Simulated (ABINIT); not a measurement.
# Be2C (Fm-3m): G0W0 in ABINIT against the k mesh

Aim: move the k mesh of a G0W0 run on Be2C (Fm-3m) over a wide range.

Calculated with ABINIT 10.8.3; PBE and many-body steps on it, plane waves.

The database entry behind the starting cell differs from later determinations by our own check (0.1 to 0.3 % short, probably kX units), so it need not match the best structure at ambient conditions.

## Step 1: The structure

It takes space group Fm-3m (No. 225, cubic). The conventional cell has a = 4.330 Å, b = 4.330 Å, c = 4.330 Å, α = 90.00°, β = 90.00°, γ = 90.00°. Be has 4 C at 1.87 Å nearest. Nearest to C lie 8 Be at 1.87 Å. Farther neighbours are not listed.

The cell and positions come from the Crystallography Open Database and are kept as given unless a step says otherwise.

## Step 2: Empty states on the mesh, 4×4×4 mesh, 74 bands

This step: ABINIT 10.8.3; DFT, PBE, plane waves, norm-conserving pseudopotentials.

The sums over transitions need many empty states on a uniform mesh; this step solves for them.

run.abi reads:

```
acell 3*1.0 Angstrom
rprim 
  -0.000000000000 2.165000000000 2.165000000000
  2.165000000000 0.000000000000 2.165000000000
  2.165000000000 2.165000000000 -0.000000000000
ntypat 2
znucl 4 6
natom 3
typat 1 1 2
xred 
  0.250000000000 0.250000000000 0.250000000000
  0.750000000000 0.750000000000 0.750000000000
  0.000000000000 0.000000000000 0.000000000000
pp_dirpath "pseudos"
pseudos "Be.upf, C.upf"
ecut 38
ngkpt 4 4 4
nshiftk 1
shiftk 0 0 0
kptopt 1
chksymbreak 0
irdden 1
istwfk *1
nband 74
prtvol 0
optdriver 6
gwr_task "HDIAGO"
paral_kgb 0
occopt 1
indata_prefix "in"
outdata_prefix "out"
tmpdata_prefix "tmp"
```

Command:

```sh
$ OMP_NUM_THREADS=1 mpirun -n 4 abinit run.abi > log
```

Numbers of over 12 decimals in the logs are rounded to 6 here.

Log:

```text
.Version 10.8.3 of ABINIT. v10.8.2 released Aug 2026.

 Symmetries : space group Fm -3 m (#225); Bravais cF (face-center cubic)
[... echo of the input left out ...]
== DATASET  1 ==================================================================
-   mpi_nproc: 4, omp_nthreads: 1 (-1 if OMP is not activated)

--- !DatasetInfo
iteration_state: {dtset: 1, }
dimensions: {natom: 3, nkpt: 8, mband: 74, nsppol: 1, nspinor: 1, nspden: 1, mpw: 1540, }
cutoff_energies: {ecut:  38.0, pawecutdg:  -1.0, }
[...]
Indirect band gap semiconductor
 Fundamental gap:     1.174 (eV)
   VBM:     8.015 (eV) at k: [ 0.0000E+00,  0.0000E+00,  0.0000E+00]
   CBM:     9.189 (eV) at k: [ 5.0000E-01,  5.0000E-01,  0.0000E+00]
 Direct gap:         4.172 (eV) at k: [ 0.0000E+00,  0.0000E+00,  0.0000E+00]

== END DATASET(S) ==============================================================
================================================================================

 -outvars: echo values of variables after computation  --------
           etotal      0.0000000000E+00
            nband          74
             nkpt           8
          spgroup         225
 [... the other variables as echoed above ...]

 Calculation completed.
```

It took 7.5 s on 4 MPI ranks of Arm Neoverse V2, shared host; peak memory 0.76 GiB; 30 s of CPU time.

Numbers from this step:

```
gap                                                           : 1.174 eV
k of the valence top                                          : 0, 0, 0
k of the conduction bottom                                    : 0.5, 0.5, 0
least direct gap                                              : 4.172 eV
k points computed                                             : 8
lowest point of the top converged band, above the valence top : 102.4375 eV
```

On this mesh the gap is 1.174 eV.

The density comes from a self-consistent run that is not shown.

## Step 3: Empty states on the mesh, 2×2×2 mesh, 25 bands

run.abi, as its differences from that of step 2:

```diff
@@ -16,3 +16,3 @@
 ecut 38
-ngkpt 4 4 4
+ngkpt 2 2 2
 nshiftk 1
@@ -21,10 +21,10 @@
 chksymbreak 0
+iscf -2
 irdden 1
 istwfk *1
-nband 74
+nband 25
+nbdbuf 4
+tolwfr 1e-09
+nstep 60
 prtvol 0
-optdriver 6
-gwr_task "HDIAGO"
-paral_kgb 0
-occopt 1
 indata_prefix "in"
```

Log:

```text
.Version 10.8.3 of ABINIT. v10.8.2 released Aug 2026.

 Symmetries : space group Fm -3 m (#225); Bravais cF (face-center cubic)
[... echo of the input left out ...]
== DATASET  1 ==================================================================
-   mpi_nproc: 4, omp_nthreads: 1 (-1 if OMP is not activated)
-    --> not optimal distribution: autoparal keyword recommended in input file <--

--- !DatasetInfo
iteration_state: {dtset: 1, }
dimensions: {natom: 3, nkpt: 3, mband: 25, nsppol: 1, nspinor: 1, nspden: 1, mpw: 1538, }
cutoff_energies: {ecut:  38.0, pawecutdg:  -1.0, }
[...]
0.44785    0.54267    0.77960    0.77960    0.77960    0.90978    0.90978    1.00967
   1.22410    1.36942    1.36942    1.36942    1.94536    1.94536    1.94536    2.05658
   2.05661
 prteigrs : prtvol=0 or 1, do not print more k-points.

== END DATASET(S) ==============================================================
================================================================================

 -outvars: echo values of variables after computation  --------
            nband          25
             nkpt           3
          spgroup         225
 [... the other variables as echoed above ...]

 Calculation completed.
```

Run time: 1.8 s. Hardware: 4 MPI ranks; peak memory 0.07 GiB.

Numbers from this step:

| Quantity | Value |
| --- | --- |
| gap | 1.174 eV |
| k of the valence top | 0, 0, 0 |
| k of the conduction bottom | 0.5, 0.5, 0 |
| least direct gap | 4.172 eV |
| k points computed | 3 |
| lowest point of the top converged band, above the valence top | 31.28 eV |

On this mesh the gap is 1.174 eV.

## Step 4: Empty states on the mesh, 6×6×6 mesh, 25 bands

run.abi, as its differences from that of step 3:

```diff
@@ -16,3 +16,3 @@
 ecut 38
-ngkpt 2 2 2
+ngkpt 6 6 6
 nshiftk 1
```

Log:

```text
.Version 10.8.3 of ABINIT. v10.8.2 released Aug 2026.

 Symmetries : space group Fm -3 m (#225); Bravais cF (face-center cubic)
[... echo of the input left out ...]
== DATASET  1 ==================================================================
-   mpi_nproc: 4, omp_nthreads: 1 (-1 if OMP is not activated)

--- !DatasetInfo
iteration_state: {dtset: 1, }
dimensions: {natom: 3, nkpt: 16, mband: 25, nsppol: 1, nspinor: 1, nspden: 1, mpw: 1544, }
cutoff_energies: {ecut:  38.0, pawecutdg:  -1.0, }
[...]
0.44785    0.54267    0.77960    0.77960    0.77960    0.90978    0.90978    1.00967
   1.22410    1.36942    1.36942    1.36942    1.94536    1.94536    1.94536    2.05658
   2.05661
 prteigrs : prtvol=0 or 1, do not print more k-points.

== END DATASET(S) ==============================================================
================================================================================

 -outvars: echo values of variables after computation  --------
            nband          25
             nkpt          16
          spgroup         225
 [... the other variables as echoed above ...]

 Calculation completed.
```

It took 3 s on 4 MPI ranks; peak memory 0.23 GiB.

Numbers from this step:

```yaml
gap: 1.174 eV
k_of_the_valence_top: 0, 0, 0
k_of_the_conduction_bottom: 0.5, 0.5, 0
least_direct_gap: 4.172 eV
k_points_computed: 16
lowest_point_of_the_top_converged_band_above_the_valence_top: 31.28 eV
```

On this mesh the gap is 1.174 eV.

## Step 5: Empty states on the mesh, 8×8×8 mesh, 25 bands

run.abi, as its differences from that of step 4:

```diff
@@ -16,3 +16,3 @@
 ecut 38
-ngkpt 6 6 6
+ngkpt 8 8 8
 nshiftk 1
```

Log:

```text
.Version 10.8.3 of ABINIT. v10.8.2 released Aug 2026.

 Symmetries : space group Fm -3 m (#225); Bravais cF (face-center cubic)
[... echo of the input left out ...]
== DATASET  1 ==================================================================
-   mpi_nproc: 4, omp_nthreads: 1 (-1 if OMP is not activated)

--- !DatasetInfo
iteration_state: {dtset: 1, }
dimensions: {natom: 3, nkpt: 29, mband: 25, nsppol: 1, nspinor: 1, nspden: 1, mpw: 1543, }
cutoff_energies: {ecut:  38.0, pawecutdg:  -1.0, }
[...]
0.44785    0.54267    0.77960    0.77960    0.77960    0.90978    0.90978    1.00967
   1.22410    1.36942    1.36942    1.36942    1.94536    1.94536    1.94536    2.05658
   2.05661
 prteigrs : prtvol=0 or 1, do not print more k-points.

== END DATASET(S) ==============================================================
================================================================================

 -outvars: echo values of variables after computation  --------
            nband          25
             nkpt          29
          spgroup         225
 [... the other variables as echoed above ...]

 Calculation completed.
```

Wall time 4.8 s (4 MPI ranks); peak memory 0.25 GiB.

This step gave:

```
gap                                                           : 1.174 eV
k of the valence top                                          : 0, 0, 0
k of the conduction bottom                                    : 0.5, 0.5, 0
least direct gap                                              : 4.172 eV
k points computed                                             : 29
lowest point of the top converged band, above the valence top : 31.28 eV
```

On this mesh the gap is 1.174 eV.

## Step 6: Screening, 2×2×2 mesh, 21 bands, screening to 130.6 eV

The RPA dielectric matrix is built and inverted for each q.

This step: RPA screening on PBE, plane waves, norm-conserving pseudopotentials.

run.abi, as its differences from that of step 5:

```diff
@@ -16,3 +16,3 @@
 ecut 38
-ngkpt 8 8 8
+ngkpt 2 2 2
 nshiftk 1
@@ -21,10 +21,11 @@
 chksymbreak 0
-iscf -2
-irdden 1
 istwfk *1
-nband 25
-nbdbuf 4
-tolwfr 1e-09
-nstep 60
-prtvol 0
+occopt 1
+irdwfk 1
+optdriver 3
+nband 21
+ecuteps 4.8
+inclvkb 2
+awtr 1
+symchi 1
 indata_prefix "in"
```

Log:

```text
.Version 10.8.3 of ABINIT. v10.8.2 released Aug 2026.

 Symmetries : space group Fm -3 m (#225); Bravais cF (face-center cubic)
[... echo of the input left out ...]
== DATASET  1 ==================================================================
-   mpi_nproc: 4, omp_nthreads: 1 (-1 if OMP is not activated)

--- !DatasetInfo
iteration_state: {dtset: 1, }
dimensions: {natom: 3, nkpt: 3, mband: 21, nsppol: 1, nspinor: 1, nspden: 1, mpw: 1538, }
cutoff_energies: {ecut:  38.0, pawecutdg:  -1.0, }
electrons: {nelect:   1.20000000E+01, charge:   0.00000000E+00, occopt:   1.00000000E+00, tsmear:   1.00000000E-02, }

 SCREENING: Calculation of the susceptibility and dielectric matrices

 Based on a program developped by R.W. Godby, V. Olevano, G. Onida, and L. Reining.
 Incorporated in ABINIT by V. Olevano, G.-M. Rignanese, and M. Torrent.
.Using double precision arithmetic ; gwpc =  8

[... cell and pseudopotentials left out ...]
--------------------------------------------------------------------------------

 ==== K-mesh for the wavefunctions ====
 Number of points in the irreducible wedge :     3
[... list of points left out ...]
 Together with 48 symmetry operations and time-reversal symmetry
 yields     8 points in the full Brillouin Zone.

 ==== Q-mesh for the screening function ====
 Number of points in the irreducible wedge :     3
[... list of points left out ...]
 Together with 48 symmetry operations and time-reversal symmetry
 yields     8 points in the full Brillouin Zone.

 setmesh: FFT mesh size selected  =    24x   24x   24
          total number of points  =        13824

 vcoul_init : cutoff-mode = AUXILIARY_FUNCTION
 q-points for optical limit:   1
     1)      0.000010    0.000020    0.000030

- screening: taking advantage of time-reversal symmetry
- Maximum band index for partially occupied states nbvw = 6
- Remaining bands to be divided among processors   nbcw = 15
- Number of bands treated by each node ~3

 Number of electrons calculated from density =   12.0000; Expected =   12.0000
 average of density, n =  0.087616
 r_s =    1.3967
 omega_plasma =   28.5526 [eV]

 calculating chi0 at frequencies [eV] :
  1    0.000000E+00    0.000000E+00
  2    0.000000E+00    2.855263E+01

--------------------------------------------------------------------------------
  q-point number  1        q = ( 0.000000, 0.000000, 0.000000) [r.l.u.]
--------------------------------------------------------------------------------
[... chi0 elements left out ...]
 For q-point:  0.000010 0.000020 0.000030
  dielectric constant =  19.1198
  dielectric constant without local fields =  21.7074

  Average fulfillment of the sum rule on Im[epsilon] for q-point    1 :     32.25  [%]
[... wings left out ...]
  q-point number  2        q = ( 0.500000, 0.000000, 0.000000) [r.l.u.]
--------------------------------------------------------------------------------
[... chi0 elements left out ...]
  Average fulfillment of the sum rule on Im[epsilon] for q-point    2 :     51.14  [%]

 [... 1 further q-points ...]
```

Wall time 1.5 s (4 MPI ranks); peak memory 0.08 GiB.

This step gave:

* ε∞ with local fields, on this mesh, along the program's q direction: 19.12
* the same without local fields: 21.71
* plasma frequency: 28.55 eV
* plane waves in the screening matrix: 65

Local fields lower ε∞ by 12 %. On a Γ-centred mesh this coarse the value itself is usually too large, while a short band sum pulls it down.

## Step 7: 2×2×2

This step: G0W0 on PBE, plane waves, norm-conserving pseudopotentials.

run.abi, as its differences from that of step 6:

```diff
@@ -24,8 +24,17 @@
 irdwfk 1
-optdriver 3
+optdriver 4
 nband 21
+gwcalctyp 0
+ecutsigx 38
+symsigma 1
+nkptgw 2
+kptgw 
+  0.0000000000 0.0000000000 0.0000000000
+  0.5000000000 0.5000000000 0.0000000000
+bdgw 
+  4 9
+  5 8
 ecuteps 4.8
-inclvkb 2
-awtr 1
-symchi 1
+irdscr 1
+ppmodel 1
 indata_prefix "in"
```

Log:

```text
.Version 10.8.3 of ABINIT. v10.8.2 released Aug 2026.

 Symmetries : space group Fm -3 m (#225); Bravais cF (face-center cubic)
[... echo of the input left out ...]
== DATASET  1 ==================================================================
-   mpi_nproc: 4, omp_nthreads: 1 (-1 if OMP is not activated)

--- !DatasetInfo
iteration_state: {dtset: 1, }
dimensions: {natom: 3, nkpt: 3, mband: 21, nsppol: 1, nspinor: 1, nspden: 1, mpw: 1538, }
cutoff_energies: {ecut:  38.0, pawecutdg:  -1.0, }
electrons: {nelect:   1.20000000E+01, charge:   0.00000000E+00, occopt:   1.00000000E+00, tsmear:   1.00000000E-02, }

 SIGMA: Calculation of the GW corrections

 Based on a program developped by R.W. Godby, V. Olevano, G. Onida, and L. Reining.
 Incorporated in ABINIT by V. Olevano, G.-M. Rignanese, and M. Torrent.
.Using double precision arithmetic ; gwpc =  8

[... cell and pseudopotentials left out ...]
--------------------------------------------------------------------------------

 ==== K-mesh for the wavefunctions ====
 Number of points in the irreducible wedge :     3
[... list of points left out ...]
 Together with 48 symmetry operations and time-reversal symmetry
 yields     8 points in the full Brillouin Zone.

 ==== Q-mesh for screening function ====
 Number of points in the irreducible wedge :     3
[... list of points left out ...]
 Together with 48 symmetry operations and time-reversal symmetry
 yields     8 points in the full Brillouin Zone.

 vcoul_init : cutoff-mode = AUXILIARY_FUNCTION
 q-points for optical limit:   1
     1)      0.000010    0.000020    0.000030
 setmesh: FFT mesh size selected  =    36x   36x   36
          total number of points  =        46656

 Number of electrons calculated from density =   12.0000; Expected =   12.0000
 average of density, n =  0.087616
 r_s =    1.3967
 omega_plasma =   28.5526 [eV]

 === KS Band Gaps ===
  >>>> For spin  1
   Minimum direct gap =   4.1717 [eV], located at k-point      :   0.0000  0.0000  0.0000
   Fundamental gap    =   1.1744 [eV], Top of valence bands at :   0.0000  0.0000  0.0000
                                       Bottom of conduction at :   0.5000  0.5000  0.0000
 SIGMA fundamental parameters:
 PLASMON POLE MODEL  1
 number of plane-waves for SigmaX                 1471
 number of plane-waves for SigmaC and W             65
 number of plane-waves for wavefunctions          1471
 number of bands                                    21
 number of independent spin polarizations            1
 number of spinorial components                      1
 number of k-points in IBZ                           3
 number of q-points in IBZ                           3
 number of symmetry operations                      48
 number of k-points in BZ                            8
 number of q-points in BZ                            8
 number of frequencies for dSigma/dE                 9
 frequency step for dSigma/dE [eV]                0.25
 number of omega for Sigma on real axis              0
 max omega for Sigma on real axis  [eV]           0.00
 zcut for avoiding poles [eV]                     0.10

 EPSILON^-1 parameters (SCR file):
 dimension of the eps^-1 matrix on file             65
 dimension of the eps^-1 matrix used                65
 number of plane-waves for wavefunctions          1471
 number of bands                                    21
 number of q-points in IBZ                           3
 number of frequencies                               2
 number of real frequencies                          1
 number of imag frequencies                          1

 matrix elements of self-energy operator (all in [eV])

 Perturbative Calculation

--- !SelfEnergy_ee
iteration_state: {dtset: 1, }
kpoint     : [   0.000,    0.000,    0.000, ]
spin       : 1
KS_gap     :    4.172
QP_gap     :    4.933
Delta_QP_KS:    0.761
data: !SigmaeeData |
     Band     E0 <VxcDFT>   SigX SigC(E0)      Z dSigC/dE  Sig(E)    E-E0       E
        4   8.015 -15.258 -17.821   3.562   0.817  -0.224 -14.442   0.816   8.830
        5   8.015 -15.258 -17.821   3.562   0.817  -0.224 -14.442   0.816   8.830
        6   8.015 -15.258 -17.821   3.562   0.817  -0.224 -14.442   0.816   8.830
        7  12.187 -11.770  -5.700  -4.194   0.841  -0.189 -10.193   1.576  13.763
        8  12.187 -11.770  -5.700  -4.194   0.841  -0.189 -10.193   1.576  13.763
        9  12.187 -11.770  -5.700  -4.194   0.841  -0.189 -10.193   1.576  13.763

--- !SelfEnergy_ee
iteration_state: {dtset: 1, }
kpoint     : [   0.500,    0.500,    0.000, ]
spin       : 1
KS_gap     :    5.895
QP_gap     :    6.497
Delta_QP_KS:    0.601
data: !SigmaeeData |
     Band     E0 <VxcDFT>   SigX SigC(E0)      Z dSigC/dE  Sig(E)    E-E0       E
        5   3.294 -13.393 -16.689   3.716   0.814  -0.229 -13.051   0.342   3.636
        6   3.294 -13.393 -16.689   3.716   0.814  -0.229 -13.051   0.342   3.636
        7   9.189 -10.871  -5.704  -4.041   0.837  -0.195  -9.928   0.943  10.132
        8  13.803 -12.358  -6.253  -4.308   0.837  -0.195 -10.855   1.503  15.306

== END DATASET(S) ==============================================================
================================================================================

 -outvars: echo values of variables after computation  --------
           etotal      0.0000000000E+00
            nband          21
             nkpt           3
          spgroup         225
 [... the other variables as echoed above ...]

 Calculation completed.
```

It took 1.6 s on 4 MPI ranks; peak memory 0.1 GiB.

This step gave:

```yaml
g0w0_gap_on_the_points_computed: 1.302 eV
starting_gap_on_the_mesh: 1.174 eV
k_of_the_valence_top: 0, 0, 0
k_of_the_conduction_bottom: 0.5, 0.5, 0
z_at_the_valence_top: 0.817
z_at_the_conduction_bottom: 0.837
least_direct_g0w0_gap_on_the_computed_points: 4.933 eV
```

[end of part 1 of 2]

[Paths, hosts, dates, memory and timing lines, banners, echoed tables and standing remarks are left out of the program output.]

[Logs are printed without paths, hosts, clocks, repeated set-up lines and the standing remarks that a program may print on its own settings, such as how far it seeks lower states.]

[Runs of the session that timed out or met a known fault of the program may be left out.]

[Hosts, paths, dates, database ids (printed as entryN), source tags and the programs' standing remarks are cut or masked in the printed files.]

[G0W0 gaps are taken among the corrected bands and points alone; a level outside them can change the order at an edge.]

[Where the unnamed code stands beside ABINIT at settings called matched, ABINIT's density can come from a denser mesh and the files from another edition; pairs whose starting gaps differed by over 0.03 eV were left out, so agreement reads better than it is.]
